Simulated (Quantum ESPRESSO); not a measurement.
## CaSe (Fm-3m): potentials for phonons

Wanted: the same phonon run on CaSe (Fm-3m) at several levels.

Calculated with Quantum ESPRESSO 7.5; DFT LDA, scalar-relativistic, plane waves, GBRV ultrasoft pseudopotentials.

This is a report of a sequence of runs, with most program output left out.

The database entry behind the starting cell differs from later determinations by our own check (0.1 to 0.3 % short, probably kX units), so it need not match the best structure at ambient conditions.

## (1) Starting point

The structure is cubic, space group Fm-3m (No. 225). Conventional cell: a = 5.912 Å, b = 5.912 Å, c = 5.912 Å, α = 90.00°, β = 90.00°, γ = 90.00°. Nearest to Ca lie 6 Se at 2.96 Å. Nearest to Se lie 6 Ca at 2.96 Å. Farther neighbours and most contacts between anions are not listed.

## (2) A first look

Before anything dear is run, a loose run with smearing shows whether this is a metal and how far the cell is from rest.

File probe.in:

```
&control
   calculation = 'scf'
   prefix = 'x'
   outdir = './tmp'
   pseudo_dir = './pseudo'
   tprnfor = .true.
   tstress = .true.
   verbosity = 'high'
/
&system
   ibrav = 0
   nat = 2
   ntyp = 2
   ecutwfc = 40.0
   ecutrho = 240.0
   occupations = 'smearing'
   smearing = 'gaussian'
   degauss = 0.01
/
&electrons
   conv_thr = 1.0d-07
   mixing_beta = 0.7
   electron_maxstep = 100
/
ATOMIC_SPECIES
 Ca     40.0780  Ca.upf
 Se     78.9710  Se.upf
CELL_PARAMETERS angstrom
     0.000000000    2.956000000    2.956000000
     2.956000000    0.000000000    2.956000000
     2.956000000    2.956000000    0.000000000
ATOMIC_POSITIONS crystal
 Ca     0.000000000   0.000000000   0.000000000
 Se     0.500000000   0.500000000   0.500000000
K_POINTS automatic
 6 6 6 0 0 0
```

The run is started by

```sh
> OMP_NUM_THREADS=1 mpirun -n 4 pw.x -nk 4 -in probe.in > probe.out
```

Elapsed: 2.6 s, on 4 MPI ranks of Arm Neoverse V1, shared host; 10 s of CPU time.

Numbers from this step:

| Item | Value |
| --- | --- |
| volume per atom | 25.83 Å³ |
| pressure | -3.121 GPa |
| gap on the k-mesh | 1.866 eV |

A gap of 1.9 eV opens on this mesh, so the crystal is taken as an insulator; the start stands at -3.1 GPa.

## (3) Relaxation

The harmonic expansion starts where the forces on the atoms vanish, and stress shifts the frequencies, so cell and atoms are relaxed with tight thresholds.

File relax.in:

```
&control
   calculation = 'vc-relax'
   prefix = 'x'
   outdir = './tmp'
   pseudo_dir = './pseudo'
   tprnfor = .true.
   tstress = .true.
   forc_conv_thr = 2.0d-05
   etot_conv_thr = 1.0d-07
   nstep = 40
/
&system
   ibrav = 0
   nat = 2
   ntyp = 2
   ecutwfc = 40.0
   ecutrho = 240.0
   occupations = 'fixed'
   nbnd = 10
/
&electrons
   conv_thr = 1.0d-11
   mixing_beta = 0.7
   electron_maxstep = 100
/
&ions
/
&cell
   press_conv_thr = 0.2
/
ATOMIC_SPECIES
 Ca     40.0780  Ca.upf
 Se     78.9710  Se.upf
CELL_PARAMETERS angstrom
     0.000000000    2.956000000    2.956000000
     2.956000000    0.000000000    2.956000000
     2.956000000    2.956000000    0.000000000
ATOMIC_POSITIONS crystal
 Ca     0.000000000   0.000000000   0.000000000
 Se     0.500000000   0.500000000   0.500000000
K_POINTS automatic
 8 8 8 0 0 0
```

The run is started by

```sh
> OMP_NUM_THREADS=1 mpirun -n 4 pw.x -nk 4 -in relax.in > relax.out
```

Run time: 20 s. Hardware: 4 MPI ranks.

Step by step:

```csv
step,energy less that of the first step (eV),largest force (eV/Å),pressure (GPa),volume (Å³)
1,0.0000,0.0000,-3.13,51.66
2,-0.0141,0.0000,-2.40,50.84
3,-0.0277,0.0000,-1.19,49.62
4,-0.0316,0.0000,0.10,48.48
5,-0.0316,0.0000,0.00,48.56
6,-0.0316,0.0000,0.00,48.56
7,-0.0311,0.0000,-0.01,48.56
```

```csv
"conventional cell, symmetrised",before,after,change
a (Å),5.912,5.791,-2.0 %
b (Å),5.912,5.791,-2.0 %
c (Å),5.912,5.791,-2.0 %
volume (Å³/atom),25.83,24.28,-6.0 %
```

The relaxed structure:

```xyz
2
Lattice="0.0000 2.8956 2.8956 2.8956 0.0000 2.8956 2.8956 2.8956 0.0000" Properties=species:S:1:pos:R:3 pbc="T T T"
Ca    0.0000    0.0000    0.0000
Se    2.8956    2.8956    2.8956
```

The last row of the table of steps is pw.x's closing run on a basis chosen anew for the final cell, so its energy can jump.

Numbers from this step:

* volume per atom: 24.28 Å³
* pressure: -0.005 GPa
* gap on the k-mesh: 1.706 eV

The volume changes by -6.0 % from the cell with which this run began.

## (4) Ground state

Perturbation theory inherits every error of the wavefunctions, so the threshold is set near the limit of the arithmetic. With a gap, occupations are fixed, which also allows the response to an electric field.

File scf.in:

```
&control
   calculation = 'scf'
   prefix = 'x'
   outdir = './tmp'
   pseudo_dir = './pseudo'
   tprnfor = .true.
   tstress = .true.
/
&system
   ibrav = 0
   nat = 2
   ntyp = 2
   ecutwfc = 40.0
   ecutrho = 240.0
   occupations = 'fixed'
   nbnd = 10
/
&electrons
   conv_thr = 1.0d-12
   mixing_beta = 0.7
   electron_maxstep = 100
/
ATOMIC_SPECIES
 Ca     40.0780  Ca.upf
 Se     78.9710  Se.upf
CELL_PARAMETERS angstrom
     0.000000000    2.895646382    2.895646382
     2.895646382    0.000000000    2.895646382
     2.895646382    2.895646382    0.000000000
ATOMIC_POSITIONS crystal
 Ca     0.000000000   0.000000000   0.000000000
 Se     0.500000000   0.500000000   0.500000000
K_POINTS automatic
 8 8 8 0 0 0
```

The run is started by

```sh
> OMP_NUM_THREADS=1 mpirun -n 4 pw.x -nk 4 -in scf.in > scf.out
```

The job ended after 4.5 s (4 MPI ranks; 18 s of CPU time).

The cell stands at -0.005 GPa, close enough for phonons.

## (5) Zone-centre response

At q = 0 one unit cell holds all displacements; symmetry groups them into irreducible representations that are solved one by one. The response to a field gives ε∞ and the Born charges, which polar modes need.

File ph.in:

```
phonons
&inputph
   prefix = 'x'
   outdir = './tmp'
   fildyn = 'g.dyn'
   tr2_ph = 1.0d-18
   epsil = .true.
/
0.000000000000 0.000000000000 0.000000000000
```

The run is started by

```sh
> OMP_NUM_THREADS=1 mpirun -n 4 ph.x -nk 4 -in ph.in > ph.out
```

Run time: 61 s. Hardware: 4 MPI ranks; 4 min of CPU time.

This step gave:

- miss of the charge sum rule: 0.007960 e
- largest acoustic frequency at the zone centre before the sum rule: -8.29 cm⁻¹
- highest optical zone-centre mode (no LO-TO term): 191.7 cm⁻¹
- lowest optical zone-centre mode: 191.7 cm⁻¹
- mean high-frequency dielectric constant: 6.080
- largest Born charge in size (third of the trace): 2.362 e

Born charge (rows field, columns displacement), before the sum rule (e), principal values of the symmetric part by kind of site:

```csv
atom,atoms with these values,low,middle,high,mean
Ca1,1,2.35,2.35,2.35,2.35
Se2,1,-2.36,-2.36,-2.36,-2.36
```

In full for Se2:

```
-2.36  0.00  0.00
 0.00 -2.36  0.00
 0.00  0.00 -2.36
```

High-frequency dielectric tensor:

```
6.08 0.00 0.00
0.00 6.08 0.00
0.00 0.00 6.08
```

The acoustic modes at Γ come out as far as 8.3 cm⁻¹ from zero, where they should vanish, a small numerical error; the Born charges miss their sum rule by 0.0080 e, which is good.

## (6) Modes with the sum rule

A rigid shift of the crystal must cost nothing, but grids and finite bases break this; the acoustic sum rule is imposed before the matrix is diagonalised again. With Born charges the intensities follow, and the static dielectric tensor.

File dynmat.in:

```
&input
   fildyn = 'g.dyn'
   asr = 'simple'
   fileig = 'dynmat.eig'
   lperm = .true.
/
```

The run is started by

```sh
> dynmat.x -in dynmat.in > dynmat.out
```

It took 0.46 s on 1 thread.

This step gave:

```
highest optical zone-centre mode (no LO-TO term) : 191.9 cm⁻¹
lowest optical zone-centre mode                  : 191.9 cm⁻¹
mean static dielectric constant                  : 11.84
```

Unit eigenvectors of the mass-weighted matrix after the sum rule; no LO-TO term. Modes at Γ, with each element's share of the kinetic energy:

```csv
mode,frequency (cm⁻¹),symmetry,Ca %,Se %
1,0.0,acoustic,34,66
2,0.0,acoustic,34,66
3,0.0,acoustic,34,66
4,191.9,T1u,66,34
5,191.9,T1u,66,34
6,191.9,T1u,66,34
```

Displacements in mode 5 (191.9 cm⁻¹), the largest set to 1:
```
Ca1  0.00  0.00  1.00
Se2  0.00  0.00 -0.51
```

Degenerate modes summed, no LO-TO term. Infrared lines, with heights relative to the strongest:

```csv
position (cm⁻¹),lines merged,label,"IR intensity, relative"
192,3,T1u,100
```

Static dielectric tensor (ions relaxed, fixed cell):

```
11.84  0.00  0.00
 0.00 11.84  0.00
 0.00  0.00 11.84
```

The rule moves no optical mode by more than 0.3 cm⁻¹.

## (7) The LO-TO splitting (1 0 0)

A longitudinal polar mode sets up a macroscopic field that stiffens it; the term hangs on the direction from which q goes to zero.

File dynmat.in:

```
&input
   fildyn = 'g.dyn'
   asr = 'simple'
   fileig = 'dynmat.eig'
   q(1) = 1.0
   q(2) = 0.0
   q(3) = 0.0
/
```

The run is started by

```sh
> dynmat.x -in dynmat.in > dynmat.out
```

Elapsed: 0.46 s, on 1 thread.

Numbers from this step:

| Quantity | Value |
| --- | --- |
| highest mode moved by the LO-TO term | 267.7 cm⁻¹ |

Zone-centre frequencies as printed; negative means imaginary. Modes:

```csv
mode,frequency (cm⁻¹)
1,0
2,0
3,0
4,191.9
5,191.9
6,267.7
```

The field moves one mode, from 192 to 268 cm⁻¹; the others stay.

## (8) Relaxation, LDA, JTH PAW

Each level has its own equilibrium cell, and frequencies belong to that cell.

The potential files change with the level, under the same file names as before.

This step: DFT LDA, scalar-relativistic, plane waves, JTH PAW pseudopotentials (Quantum ESPRESSO 7.5).

relax.in, as its differences from that of step 3:

```diff
@@ -16,3 +16,3 @@
    ecutwfc = 40.0
-   ecutrho = 240.0
+   ecutrho = 200.0
    occupations = 'fixed'
@@ -34,5 +34,5 @@
 CELL_PARAMETERS angstrom
-     0.000000000    2.956000000    2.956000000
-     2.956000000    0.000000000    2.956000000
-     2.956000000    2.956000000    0.000000000
+     0.000000000    2.895646382    2.895646382
+     2.895646382    0.000000000    2.895646382
+     2.895646382    2.895646382    0.000000000
 ATOMIC_POSITIONS crystal
```

The run is started by

```sh
> OMP_NUM_THREADS=1 mpirun -n 4 pw.x -nk 4 -in relax.in > relax.out
```

It took 14 s on 4 MPI ranks.

Little changed from the start: no atom moved by 0.005 Å and no cell edge by 0.1 %.

Read from the output:

* volume per atom: 24.26 Å³
* pressure: -0.001 GPa
* gap on the k-mesh: 1.698 eV

## (9) Self-consistent run for the response, LDA, JTH PAW

scf.in, as its differences from that of step 4:

```diff
@@ -13,3 +13,3 @@
    ecutwfc = 40.0
-   ecutrho = 240.0
+   ecutrho = 200.0
    occupations = 'fixed'
@@ -26,5 +26,5 @@
 CELL_PARAMETERS angstrom
-     0.000000000    2.895646382    2.895646382
-     2.895646382    0.000000000    2.895646382
-     2.895646382    2.895646382    0.000000000
+     0.000000000    2.894690138    2.894690138
+     2.894690138    0.000000000    2.894690138
+     2.894690138    2.894690138    0.000000000
 ATOMIC_POSITIONS crystal
```

The run is started by

```sh
> OMP_NUM_THREADS=1 mpirun -n 4 pw.x -nk 4 -in scf.in > scf.out
```

Wall time 4.4 s (4 MPI ranks).

## (10) Linear response at Γ, LDA, JTH PAW

It starts from a fresh copy of the ground state of step 9.

ph.in is that of step 5.

The run is started by

```sh
> OMP_NUM_THREADS=1 mpirun -n 4 ph.x -nk 4 -in ph.in > ph.out
```

Wall time 48 s (4 MPI ranks); 3.2 min of CPU time.

This step gave:

* miss of the charge sum rule: 0.004810 e
* largest acoustic frequency at the zone centre before the sum rule: 1.03 cm⁻¹
* mean high-frequency dielectric constant: 6.084
* largest Born charge in size (third of the trace): 2.363 e

Born charge (rows field, columns displacement), before the sum rule (e), principal values of the symmetric part by kind of site:

```csv
atom,atoms with these values,low,middle,high,mean
Ca1,1,2.36,2.36,2.36,2.36
Se2,1,-2.36,-2.36,-2.36,-2.36
```

In full for Se2:

```
-2.36  0.00  0.00
 0.00 -2.36  0.00
 0.00  0.00 -2.36
```

The acoustic modes at Γ come out as far as 1.0 cm⁻¹ from zero, where they should vanish, a small numerical error; the Born charges miss their sum rule by 0.0048 e, which is good.

## (11) Zone-centre analysis, LDA, JTH PAW

File dynmat.in:

```
&input
   fildyn = 'g.dyn'
   asr = 'simple'
   fileig = 'dynmat.eig'
   lperm = .true.
/
```

The run is started by

```sh
> dynmat.x -in dynmat.in > dynmat.out
```

Wall time 0.46 s (1 thread).

Read from the output:

| Item | Value |
| --- | --- |
| mean static dielectric constant | 11.86 |

Unit eigenvectors of the mass-weighted matrix after the sum rule; no LO-TO term. Modes at Γ, with each element's share of the kinetic energy:

```csv
mode,frequency (cm⁻¹),symmetry,Ca %,Se %
1,0.0,acoustic,34,66
2,0.0,acoustic,34,66
3,0.0,acoustic,34,66
4,191.9,T1u,66,34
5,191.9,T1u,66,34
6,191.9,T1u,66,34
```

With LDA and JTH PAW the highest optical mode lies at 192 cm⁻¹, +0.0 % from the first level, in a cell 0.1 % smaller.

## (12) Modes along a direction of q (0 0 1)

File dynmat.in:

```
&input
   fildyn = 'g.dyn'
   asr = 'simple'
   fileig = 'dynmat.eig'
   q(1) = 0.0
   q(2) = 0.0
   q(3) = 1.0
/
```

The run is started by

```sh
> dynmat.x -in dynmat.in > dynmat.out
```

Elapsed: 0.46 s, on 1 thread.

This step gave:

| Item | Value |
| --- | --- |
| highest mode moved by the LO-TO term | 267.9 cm⁻¹ |

Zone-centre frequencies as printed; negative means imaginary. Modes:

```csv
mode,frequency (cm⁻¹)
1,0
2,0
3,0
4,191.9
5,191.9
6,267.9
```

The field moves one mode, from 192 to 268 cm⁻¹; the others stay.

## (13) The ladder

Simple sum rule. Levels:

```csv
functional,potentials,ecutwfc (Ry),k mesh,volume (Å³/atom),pressure (GPa),gap (eV),optical mode 1 (cm⁻¹),optical mode 2 (cm⁻¹),optical mode 3 (cm⁻¹),mean ε∞,CPU time (s)
LDA,GBRV ultrasoft,40,8x8x8,24.28,-0.01,1.706,191.9,191.9,191.9,6.08,259.9
LDA,JTH PAW,40,8x8x8,24.25,0,1.698,191.9,191.9,191.9,6.084,207.6
```

## (14) Results

```yaml
space_group_after_relaxation: Fm-3m
volume_per_atom: 24.3 Å³
gap_on_the_k_mesh: 1.71 eV
highest_optical_zone_centre_mode_no_lo_to_term: 191.9 cm⁻¹
highest_mode_moved_by_the_lo_to_term: 267.7 cm⁻¹
mean_high_frequency_dielectric_constant: 6.08
largest_born_charge_in_size_third_of_the_trace: 2.36 e
mean_static_dielectric_constant: 11.8
imaginary_optical_modes_at_the_zone_centre_first_level_no_q_mesh_in_this_session: none
highest_listed_optical_mode_lda_with_gbrv_ultrasoft: 191.9 cm⁻¹
highest_listed_optical_mode_lda_with_jth_paw: 191.9 cm⁻¹
```

In words: Counted from their means, the levels span 0.1 % in volume and 0.0 % in the highest listed mode, with one functional throughout. Left out of this account: PBE with GBRV ultrasoft, since it is gradient-corrected and no frozen-mode check or second program bears its response out. What is said of the levels holds for those shown. At the LDA level the optical modes of CaSe (Fm-3m) at the zone centre (no LO-TO term) lie at 192 cm⁻¹. Along the directions run, the highest mode that the macroscopic field moves lies at 268 cm⁻¹. Lattice motion raises the mean dielectric constant from 6.080 to 11.84. The Born charge of Se is -2.362 e against a formal charge of -2, somewhat above it. The Lyddane-Sachs-Teller relation holds: (ωLO/ωTO)² is 1.95 and ε₀/ε∞ is 1.95. These are harmonic frequencies at zero temperature: anharmonic shifts and linewidths and thermal expansion are left out. The LDA runs differ in the fit of the correlation energy, Perdew-Zunger in some and Perdew-Wang in others.

[Host names and launcher messages were left out of these logs when they were recorded.]

[Logs are printed without paths, hosts, clocks, repeated set-up lines and the standing remarks that a program may print on its own settings, such as how far it seeks lower states.]

[Hosts, paths, dates, database ids (printed as entryN), source tags and the programs' standing remarks are cut or masked in the printed files.]
